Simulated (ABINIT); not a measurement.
# TaS2 (R3m): zone-centre phonons, part 2 of 3

Aim: the zone-centre modes of TaS2 (R3m).

ABINIT 10.8.3; DFT LDA, scalar-relativistic, plane waves, PseudoDojo norm-conserving pseudopotentials.

So far. Step 3 (Relaxing the cell and atoms): The volume changes by -10.7 % in this run and stands -10.7 % from the first cell. The relaxed cell has a = 3.267, c = 17.708 Å (conventional setting).

**5. Zone-centre response**

At q = 0 one unit cell holds all displacements. The response is solved for single atoms along the cell's directions, and symmetry skips those that follow from others. The crystal is treated as a metal, which screens a static field, so no field response is asked.

dfpt_gamma.abi

```

# common to the responses
getwfk_filepath "gso_WFK"
kptopt 2
nqpt 1
qpt 0.0 0.0 0.0
asr 0
chneut 0

# displacements
rfphon 1
rfatpol 1 3
rfdir 1 1 1
tolvrs 1.0d-10
prtwf 0

# basis, mesh and filling
ecut 25.0
ngkpt 9 9 9
nshiftk 1
shiftk 0.0 0.0 0.0
istwfk *1
occopt 7
tsmear 0.01
nband 20
nstep 100
diemac 1000000.0
prtebands 0
prtgsr 0
useylm 1

# cell and atoms
acell 11.71015878 11.71015878 11.71015878
rprim 
    0.2635758315 0.1521755774 0.9525599061
    -0.2635758315 0.1521755774 0.9525599061
    0.0 -0.3043511545 0.9525599061
ntypat 2
znucl 73 16
natom 3
typat 1 2 2
xred 
    0.8333701198 0.8333701198 0.8333701198
    0.4123063421 0.4123063421 0.4123063421
    0.5873235381 0.5873235381 0.5873235381
pp_dirpath "./pseudo"
pseudos "Ta.upf, S.upf"
```

On the command line:

```console
> OMP_NUM_THREADS=1 mpirun -n 16 abinit dfpt_gamma.abi > dfpt_gamma.log
```

dfpt_gamma.abo, the main output file:

```text
[banners, grids, parts of the stress and lines that vanish by symmetry left out]
- input  file    -> dfpt_gamma.abi
- output file    -> dfpt_gamma.abo
- root for input  files -> dfpt_gammai
- root for output files -> dfpt_gammao

 Symmetries : space group R3 m (#160); Bravais hR (rhombohedral)
================================================================================
 Values of the parameters that define the memory need of the present run (RF).
     intxc =       0      iscf =       7    lmnmax =      32     lnmax =       8
     mgfft =      54  mpssoang =       4    mqgrid =    3001     natom =       3
  nloc_mem =       1    nspden =       1   nspinor =       1    nsppol =       1
      nsym =       6    n1xccc =    2501    ntypat =       2    occopt =       7
   xclevel =       1
-    mband =          20        mffmem =           1         mkmem =          23
-   mkqmem =          23        mk1mem =          23           mpw =        2211
      nfft =      157464          nkpt =         365
- my_mband =          20
================================================================================
================================================================================

--------------------------------------------------------------------------------
------------- Echo of variables that govern the present computation ------------
--------------------------------------------------------------------------------
-
- outvars: echo of selected default values
-   iomode0 =  0 , fftalg0 =312 , wfoptalg0 =  0
-
- outvars: echo of global parameters not present in the input file
-  max_nthreads =    1
-
 -outvars: echo values of preprocessed input variables
 [... echo left out ...]
================================================================================

 chkinp: Checking input parameters for consistency.

[...]
== DATASET  1 ==================================================================
-   mpi_nproc: 16, omp_nthreads: 1 (-1 if OMP is not activated)

--- !DatasetInfo
iteration_state: {dtset: 1, }
dimensions: {natom: 3, nkpt: 365, mband: 20, nsppol: 1, nspinor: 1, nspden: 1, mpw: 2211, }
cutoff_energies: {ecut:  25.0, pawecutdg:  -1.0, }
electrons: {nelect:   2.50000000E+01, charge:   0.00000000E+00, occopt:   7.00000000E+00, tsmear:   1.00000000E-02, }
meta: {optdriver: 1, rfphon: 1, }
...

 mkfilename: getwfk from: gso_WFK

 Real(R)+Recip(G) space primitive vectors, cartesian coordinates (Bohr,Bohr^-1):
 R(1)=  3.0865148  1.7820002 11.1546277  G(1)=  0.1619950  0.0935279  0.0298830
 R(2)= -3.0865148  1.7820002 11.1546277  G(2)= -0.1619950  0.0935279  0.0298830
 R(3)=  0.0000000 -3.5640003 11.1546277  G(3)=  0.0000000 -0.1870557  0.0298830
 Unit cell volume ucvol=  3.6811409E+02 bohr^3
 Angles (23,13,12)=  3.05646913E+01  3.05646913E+01  3.05646913E+01 degrees
 setup1 : take into account q-point for computing boxcut.

 getcut: wavevector=  0.0000  0.0000  0.0000  ngfft=  54  54  54
         ecut(hartree)=     25.000   => boxcut(ratio)=   2.04924

--- Pseudopotential description ------------------------------------------------
- pspini: atom type   1  psp file is ./pseudo/Ta.upf

- pspini: atom type   2  psp file is ./pseudo/S.upf

   9.73645070E+02                                ecore*ucvol(ha*bohr**3)
--------------------------------------------------------------------------------

 ==>  initialize data related to q vector <==

 The list of irreducible perturbations for this q vector is:
    1)    idir= 1    ipert=   1
    2)    idir= 1    ipert=   2
    3)    idir= 1    ipert=   3

[...]
The perturbation idir=   2  ipert=   1 is
 symmetric of a previously calculated perturbation.
 So, its SCF calculation is not needed.

 The perturbation idir=   3  ipert=   1 is
 symmetric of a previously calculated perturbation.
 So, its SCF calculation is not needed.

 The perturbation idir=   2  ipert=   2 is
 symmetric of a previously calculated perturbation.
 So, its SCF calculation is not needed.

 The perturbation idir=   3  ipert=   2 is
 symmetric of a previously calculated perturbation.
 So, its SCF calculation is not needed.

 The perturbation idir=   2  ipert=   3 is
 symmetric of a previously calculated perturbation.
 So, its SCF calculation is not needed.

 The perturbation idir=   3  ipert=   3 is
 symmetric of a previously calculated perturbation.
 So, its SCF calculation is not needed.

--------------------------------------------------------------------------------
 Perturbation wavevector (in red.coord.)   0.000000  0.000000  0.000000
 Perturbation : displacement of atom   1   along direction   1
 Found     2 symmetries that leave the perturbation invariant.

[...]
dfpt_looppert : total number of electrons, from k and k+q
  fully or partially occupied states are    2.500000E+01 and    2.500000E+01.
 Initialisation of the first-order wave-functions :
  ireadwf=   0

--- !BeginCycle
iteration_state: {dtset: 1, }
solver: {iscf: 7, nstep: 100, nline: 4, wfoptalg: 0, }
tolerances: {tolvrs: 1.00E-10, }
...

     iter   2DEtotal(Ha)        deltaE(Ha) residm    vres2
-ETOT  1   33.329414294788     -6.688E+03 1.029E+01 1.703E+04
 ETOT  2   29.946804313351     -3.383E+00 4.282E-01 7.142E+02
 ETOT  3   29.873452872720     -7.335E-02 3.853E-03 5.727E+02
 ETOT  4   29.839725373197     -3.373E-02 5.274E-04 4.915E+01
 ETOT  5   29.836656069884     -3.069E-03 4.895E-05 6.244E+00
[...]
At SCF step   13       vres2   =  3.35E-12 < tolvrs=  1.00E-10 =>converged.
[...]
Mean square residual over all n,k,spin=   38.574E-17; max=  59.607E-15

 Thirteen components of 2nd-order total energy (hartree) are
 1,2,3: 0th-order hamiltonian combined with 1st-order wavefunctions
     kin0=   3.56726547E+03 eigvalue=   5.78432786E+02  local=  -2.52905202E+03
 4,5,6: 1st-order hamiltonian combined with 1st and 0th-order wfs
 loc psp =  -9.70016260E+03  Hartree=   2.54650379E+03     xc=  -3.36337646E+02
 note that "loc psp" includes a xc core correction that could be resolved
 7,8,9: eventually, occupation + non-local contributions
    edocc=   1.03808008E+03     enl0=   1.82628849E+03   enl1=  -3.68219931E+03
 1-9 gives the relaxation energy (to be shifted if some occ is /=2.0)
   erelax=  -6.69118096E+03
 10,11,12 Non-relaxation  contributions : frozen-wavefunctions and Ewald
 fr.local=   4.36213325E+03 fr.nonlo=   1.85238468E+03  Ewald=   3.47543012E+02
 13,14 Frozen wf xc core corrections (1) and (2)
 frxc 1  =  -6.03254897E+02  frxc 2 =   7.62211005E+02
 Resulting in :
 2DEtotal=    0.2983609222E+02 Ha. Also 2DEtotal=    0.811881429601E+03 eV
    (2DErelax=   -6.6911809551E+03 Ha. 2DEnonrelax=    6.7210170473E+03 Ha)
    (  non-var. 2DEtotal :    2.9836092288E+01 Ha)

[...]
Perturbation wavevector (in red.coord.)   0.000000  0.000000  0.000000
 Perturbation : displacement of atom   2   along direction   1
 Found     2 symmetries that leave the perturbation invariant.

[...]
dfpt_looppert : total number of electrons, from k and k+q
  fully or partially occupied states are    2.500000E+01 and    2.500000E+01.
 Initialisation of the first-order wave-functions :
  ireadwf=   0

--- !BeginCycle
iteration_state: {dtset: 1, }
solver: {iscf: 7, nstep: 100, nline: 4, wfoptalg: 0, }
tolerances: {tolvrs: 1.00E-10, }
...

     iter   2DEtotal(Ha)        deltaE(Ha) residm    vres2
-ETOT  1   25.238918785825     -1.081E+03 2.453E+00 7.404E+04
[...]
At SCF step   13       vres2   =  1.05E-11 < tolvrs=  1.00E-10 =>converged.
[...]
Mean square residual over all n,k,spin=   14.666E-16; max=  40.839E-14

 Thirteen components of 2nd-order total energy (hartree) are
 1,2,3: 0th-order hamiltonian combined with 1st-order wavefunctions
     kin0=   9.01629143E+02 eigvalue=  -3.88629627E+01  local=  -6.12587305E+02
 4,5,6: 1st-order hamiltonian combined with 1st and 0th-order wfs
 loc psp =  -9.00959716E+02  Hartree=   3.48735045E+02     xc=  -6.92822639E+01
 note that "loc psp" includes a xc core correction that could be resolved
 7,8,9: eventually, occupation + non-local contributions
    edocc=   5.64468277E+01     enl0=   5.00176323E+02   enl1=  -1.27154990E+03
 1-9 gives the relaxation energy (to be shifted if some occ is /=2.0)
   erelax=  -1.08625481E+03
 10,11,12 Non-relaxation  contributions : frozen-wavefunctions and Ewald
 fr.local=   1.42458191E+02 fr.nonlo=   6.57020318E+02  Ewald=   3.27730388E+02
 13,14 Frozen wf xc core corrections (1) and (2)
 frxc 1  =  -1.13415080E+02  frxc 2 =   9.22453228E+01
 Resulting in :
 2DEtotal=    0.1978433345E+02 Ha. Also 2DEtotal=    0.538359139158E+03 eV
    (2DErelax=   -1.0862548065E+03 Ha. 2DEnonrelax=    1.1060391400E+03 Ha)
    (  non-var. 2DEtotal :    1.9784333318E+01 Ha)

[...]
Perturbation wavevector (in red.coord.)   0.000000  0.000000  0.000000
 Perturbation : displacement of atom   3   along direction   1
 Found     2 symmetries that leave the perturbation invariant.

--------------------------------------------------------------------------------

--------------------------------------------------------------------------------

 dfpt_looppert : total number of electrons, from k and k+q
  fully or partially occupied states are    2.500000E+01 and    2.500000E+01.
 Initialisation of the first-order wave-functions :
  ireadwf=   0

--- !BeginCycle
iteration_state: {dtset: 1, }
solver: {iscf: 7, nstep: 100, nline: 4, wfoptalg: 0, }
tolerances: {tolvrs: 1.00E-10, }
...

     iter   2DEtotal(Ha)        deltaE(Ha) residm    vres2
-ETOT  1   26.007454059648     -1.081E+03 2.096E+00 8.132E+04
[...]
ETOT 12   20.021127083311      5.912E-12 7.309E-12 1.845E-10
 ETOT 13   20.021127083315      4.093E-12 7.654E-13 6.686E-12

 At SCF step   13       vres2   =  6.69E-12 < tolvrs=  1.00E-10 =>converged.
[...]
Mean square residual over all n,k,spin=   20.442E-16; max=  76.538E-14

 Thirteen components of 2nd-order total energy (hartree) are
 1,2,3: 0th-order hamiltonian combined with 1st-order wavefunctions
     kin0=   8.96148402E+02 eigvalue=  -3.77511576E+01  local=  -6.07611994E+02
 4,5,6: 1st-order hamiltonian combined with 1st and 0th-order wfs
 loc psp =  -9.04660188E+02  Hartree=   3.49212132E+02     xc=  -6.92696234E+01
 note that "loc psp" includes a xc core correction that could be resolved
 7,8,9: eventually, occupation + non-local contributions
    edocc=   5.84574234E+01     enl0=   4.97495267E+02   enl1=  -1.26870071E+03
 1-9 gives the relaxation energy (to be shifted if some occ is /=2.0)
   erelax=  -1.08668045E+03
 10,11,12 Non-relaxation  contributions : frozen-wavefunctions and Ewald
 fr.local=   1.43588215E+02 fr.nonlo=   6.57726845E+02  Ewald=   3.26571383E+02
 13,14 Frozen wf xc core corrections (1) and (2)
 frxc 1  =  -1.13404499E+02  frxc 2 =   9.22196326E+01
 Resulting in :
 2DEtotal=    0.2002112708E+02 Ha. Also 2DEtotal=    0.544802622144E+03 eV
    (2DErelax=   -1.0866804496E+03 Ha. 2DEnonrelax=    1.1067015766E+03 Ha)
    (  non-var. 2DEtotal :    2.0021127216E+01 Ha)

[...]
---- first-order wavefunction calculations are completed ----

 ==> Compute Derivative Database <==

 [... matrices left out ...]
  Phonon wavevector (reduced coordinates) :  0.00000  0.00000  0.00000
 Phonon energies in Hartree :
  -3.935174E-06 -3.935173E-06 -1.473183E-06  1.066076E-03  1.066076E-03
   1.351677E-03  1.351677E-03  1.609710E-03  1.818324E-03
 Phonon frequencies in cm-1    :
- -8.636709E-01 -8.636706E-01 -3.233263E-01  2.339767E+02  2.339767E+02
-  2.966589E+02  2.966589E+02  3.532905E+02  3.990759E+02

== END DATASET(S) ==============================================================
================================================================================

 -outvars: echo values of variables after computation
            acell      1.1710158780E+01  1.1710158780E+01  1.1710158780E+01 Bohr
           etotal      2.0021127083E+01
            fcart      0.0000000000E+00  0.0000000000E+00  0.0000000000E+00
           strten      0.0000000000E+00  0.0000000000E+00  0.0000000000E+00
================================================================================
```

The job ended after 3.4 min (16 MPI ranks of Arm Neoverse V1, shared host; 54 min of CPU time).

This step gave:

```yaml
largest_acoustic_frequency_at_the_zone_centre_before_the_sum_rule: -0.86 cm⁻¹
highest_optical_zone_centre_mode_no_lo_to_term: 399.1 cm⁻¹
lowest_optical_zone_centre_mode: 234.0 cm⁻¹
```

The acoustic modes at Γ come out as far as 0.9 cm⁻¹ from zero, where they should vanish, a small numerical error.

**6. Zone-centre analysis**

anaddb reads the merged derivatives and imposes the acoustic sum rule.

anaddb.abi

```
ddb_filepath "gamma_DDB"
output_file "anaddb.abo"
outdata_prefix "anaddb"
asr 1
chneut 1
enunit 2
eivec 1
nph1l 1
qph1l 0.0 0.0 0.0 1.0
```

mrgddb.in

```
gamma_DDB
merged
2
dfpt_gammao_DDB
gso_DDB
```

On the command line:

```console
> mrgddb < mrgddb.in > mrgddb.log
> OMP_NUM_THREADS=1 anaddb anaddb.abi > anaddb.log
```

anaddb.abo, the main output file:

```text
-outvars_anaddb: echo values of input variables ----------------------

 Miscellaneous information :
      enunit         2
       eivec         1
         asr         1
 First list of wavevector (reduced coord.) :
       nph1l         1
       qph1l
                     0.00000000E+00  0.00000000E+00  0.00000000E+00    1.000E+00

================================================================================

 read the DDB information and perform some checks

  ==== Info on the Cryst% object ====
 Real(R)+Recip(G) space primitive vectors, cartesian coordinates (Bohr,Bohr^-1):
 R(1)=  3.0865148  1.7820002 11.1546277  G(1)=  0.1619950  0.0935279  0.0298830
 R(2)= -3.0865148  1.7820002 11.1546277  G(2)= -0.1619950  0.0935279  0.0298830
 R(3)=  0.0000000 -3.5640003 11.1546277  G(3)=  0.0000000 -0.1870557  0.0298830
 Unit cell volume ucvol=  3.6811409E+02 bohr^3
 Angles (23,13,12)=  3.05646913E+01  3.05646913E+01  3.05646913E+01 degrees
 Time-reversal symmetry is present
 Reduced atomic positions [iatom, xred, symbol]:
    1)    0.8333701  0.8333701  0.8333701  Ta
    2)    0.4123063  0.4123063  0.4123063   S
    3)    0.5873235  0.5873235  0.5873235   S

 DDB file with 3 blocks has been read.

================================================================================

 Treat the first list of vectors

  Phonon wavevector (reduced coordinates) :  0.00000  0.00000  0.00000
 Phonon energies in Hartree :
   0.000000E+00  0.000000E+00  0.000000E+00  1.066084E-03  1.066084E-03
   1.351683E-03  1.351683E-03  1.609706E-03  1.818318E-03
 Phonon energies in meV     :
-  0.000000E+00  0.000000E+00  0.000000E+00  2.900962E+01  2.900962E+01
-  3.678118E+01  3.678118E+01  4.380234E+01  4.947895E+01
 Phonon frequencies in cm-1    :
-  0.000000E+00  0.000000E+00  0.000000E+00  2.339784E+02  2.339784E+02
-  2.966602E+02  2.966602E+02  3.532897E+02  3.990747E+02
 Phonon frequencies in Thz     :
-  0.000000E+00  0.000000E+00  0.000000E+00  7.014495E+00  7.014495E+00
-  8.893649E+00  8.893649E+00  1.059136E+01  1.196396E+01
 Phonon energies in Kelvin  :
-  0.000000E+00  0.000000E+00  0.000000E+00  3.366427E+02  3.366427E+02
-  4.268278E+02  4.268278E+02  5.083051E+02  5.741794E+02

 Eigendisplacements
 (will be given, for each mode : in cartesian coordinates
   for each atom the real part of the displacement vector,
   then the imaginary part of the displacement vector - absolute values smaller than 1.0d-7 are set to zero)
  Mode number    1   Energy    0.000000E+00
 Attention : low frequency mode.
   (Could be unstable or acoustic mode)
-  1  0.00000000E+00  0.00000000E+00 -1.49611887E-03
-     0.00000000E+00  0.00000000E+00  0.00000000E+00
-  2  0.00000000E+00  0.00000000E+00 -1.49611887E-03
-     0.00000000E+00  0.00000000E+00  0.00000000E+00
-  3  0.00000000E+00  0.00000000E+00 -1.49611888E-03
-     0.00000000E+00  0.00000000E+00  0.00000000E+00
  Mode number    2   Energy    0.000000E+00
 Attention : low frequency mode.
   (Could be unstable or acoustic mode)
-  1  0.00000000E+00 -1.49611888E-03  0.00000000E+00
-     0.00000000E+00  0.00000000E+00  0.00000000E+00
-  2  0.00000000E+00 -1.49611879E-03  0.00000000E+00
-     0.00000000E+00  0.00000000E+00  0.00000000E+00
-  3  0.00000000E+00 -1.49611895E-03  0.00000000E+00
-     0.00000000E+00  0.00000000E+00  0.00000000E+00
  Mode number    3   Energy    0.000000E+00
 Attention : low frequency mode.
   (Could be unstable or acoustic mode)
-  1  1.49611888E-03  0.00000000E+00  0.00000000E+00
-     0.00000000E+00  0.00000000E+00  0.00000000E+00
-  2  1.49611879E-03  0.00000000E+00  0.00000000E+00
-     0.00000000E+00  0.00000000E+00  0.00000000E+00
-  3  1.49611895E-03  0.00000000E+00  0.00000000E+00
-     0.00000000E+00  0.00000000E+00  0.00000000E+00
  Mode number    4   Energy    1.066084E-03
-  1  0.00000000E+00  1.82992654E-06  0.00000000E+00
-     0.00000000E+00  0.00000000E+00  0.00000000E+00
-  2  0.00000000E+00 -2.92986541E-03  0.00000000E+00
-     0.00000000E+00  0.00000000E+00  0.00000000E+00
-  3  0.00000000E+00  2.91953884E-03  0.00000000E+00
-     0.00000000E+00  0.00000000E+00  0.00000000E+00
  Mode number    5   Energy    1.066084E-03
-  1  1.82992654E-06  0.00000000E+00  0.00000000E+00
-     0.00000000E+00  0.00000000E+00  0.00000000E+00
-  2 -2.92986541E-03  0.00000000E+00  0.00000000E+00
-     0.00000000E+00  0.00000000E+00  0.00000000E+00
-  3  2.91953884E-03  0.00000000E+00  0.00000000E+00
-     0.00000000E+00  0.00000000E+00  0.00000000E+00
  Mode number    6   Energy    1.351683E-03
-  1  0.00000000E+00  8.90688411E-04  0.00000000E+00
-     0.00000000E+00  0.00000000E+00  0.00000000E+00
-  2  0.00000000E+00 -2.50706093E-03  0.00000000E+00
-     0.00000000E+00  0.00000000E+00  0.00000000E+00
-  3  0.00000000E+00 -2.51907886E-03  0.00000000E+00
-     0.00000000E+00  0.00000000E+00  0.00000000E+00
  Mode number    7   Energy    1.351683E-03
-  1  8.90688411E-04  0.00000000E+00  0.00000000E+00
-     0.00000000E+00  0.00000000E+00  0.00000000E+00
-  2 -2.50706093E-03  0.00000000E+00  0.00000000E+00
-     0.00000000E+00  0.00000000E+00  0.00000000E+00
-  3 -2.51907886E-03  0.00000000E+00  0.00000000E+00
-     0.00000000E+00  0.00000000E+00  0.00000000E+00
  Mode number    8   Energy    1.609706E-03
;  1  0.00000000E+00  0.00000000E+00  8.90382321E-04
;     0.00000000E+00  0.00000000E+00  0.00000000E+00
;  2  0.00000000E+00  0.00000000E+00 -2.58911103E-03
;     0.00000000E+00  0.00000000E+00  0.00000000E+00
;  3  0.00000000E+00  0.00000000E+00 -2.43530147E-03
;     0.00000000E+00  0.00000000E+00  0.00000000E+00
  Mode number    9   Energy    1.818318E-03
;  1  0.00000000E+00  0.00000000E+00  2.34205719E-05
;     0.00000000E+00  0.00000000E+00  0.00000000E+00
;  2  0.00000000E+00  0.00000000E+00  2.85761608E-03
;     0.00000000E+00  0.00000000E+00  0.00000000E+00
;  3  0.00000000E+00  0.00000000E+00 -2.98977797E-03
;     0.00000000E+00  0.00000000E+00  0.00000000E+00

 Analysis of degeneracies and characters (maximum tolerance=1.00E-06 a.u.)
 For each vibration mode, or group of modes if degenerate,
 the characters are given for each symmetry operation (see the list in the log file).
 Symmetry characters of vibration mode #   1
       degenerate with vibration modes #   2 to    3
  3.0  1.0  0.0  1.0  0.0  1.0
 Symmetry characters of vibration mode #   4
        degenerate with vibration mode #   5
  2.0 -0.0 -1.0 -0.0 -1.0  0.0
 Symmetry characters of vibration mode #   6
        degenerate with vibration mode #   7
  2.0 -0.0 -1.0 -0.0 -1.0  0.0
 Symmetry characters of vibration mode #   8
  1.0  1.0  1.0  1.0  1.0  1.0
 Symmetry characters of vibration mode #   9
  1.0  1.0  1.0  1.0  1.0  1.0
-
```

Wall time 0.51 s (1 thread).

No LO-TO term; unit eigenvectors of the mass-weighted matrix, from anaddb's displacements. The modes at Γ (shares of kinetic energy by element, %):

| mode | frequency (cm⁻¹) | Ta % | S % |
| --- | --- | --- | --- |
| 1 | 0.0 | 74 | 26 |
| 2 | 0.0 | 74 | 26 |
| 3 | 0.0 | 74 | 26 |
| 4 | 234.0 | 0 | 100 |
| 5 | 234.0 | 0 | 100 |
| 6 | 296.7 | 26 | 74 |
| 7 | 296.7 | 26 | 74 |
| 8 | 353.3 | 26 | 74 |
| 9 | 399.1 | 0 | 100 |

Displacements in mode 5 (234.0 cm⁻¹), the largest set to 1:
```
Ta1  0.00  0.00  0.00
S2  -1.00  0.00  0.00
S3   1.00  0.00  0.00
```

Displacements in mode 8 (353.3 cm⁻¹), the largest set to 1:
```
Ta1  0.00  0.00  0.34
S2   0.00  0.00 -1.00
S3   0.00  0.00 -0.94
```

The rule moves no optical mode by more than 0.1 cm⁻¹.

[end of part 2 of 3]

[Host names and launcher messages were left out of these logs when they were recorded.]

[Logs are printed without paths, hosts, clocks, repeated set-up lines and the standing remarks that a program may print on its own settings, such as how far it seeks lower states.]

[Hosts, paths, dates, database ids (printed as entryN), source tags and the programs' standing remarks are cut or masked in the printed files.]
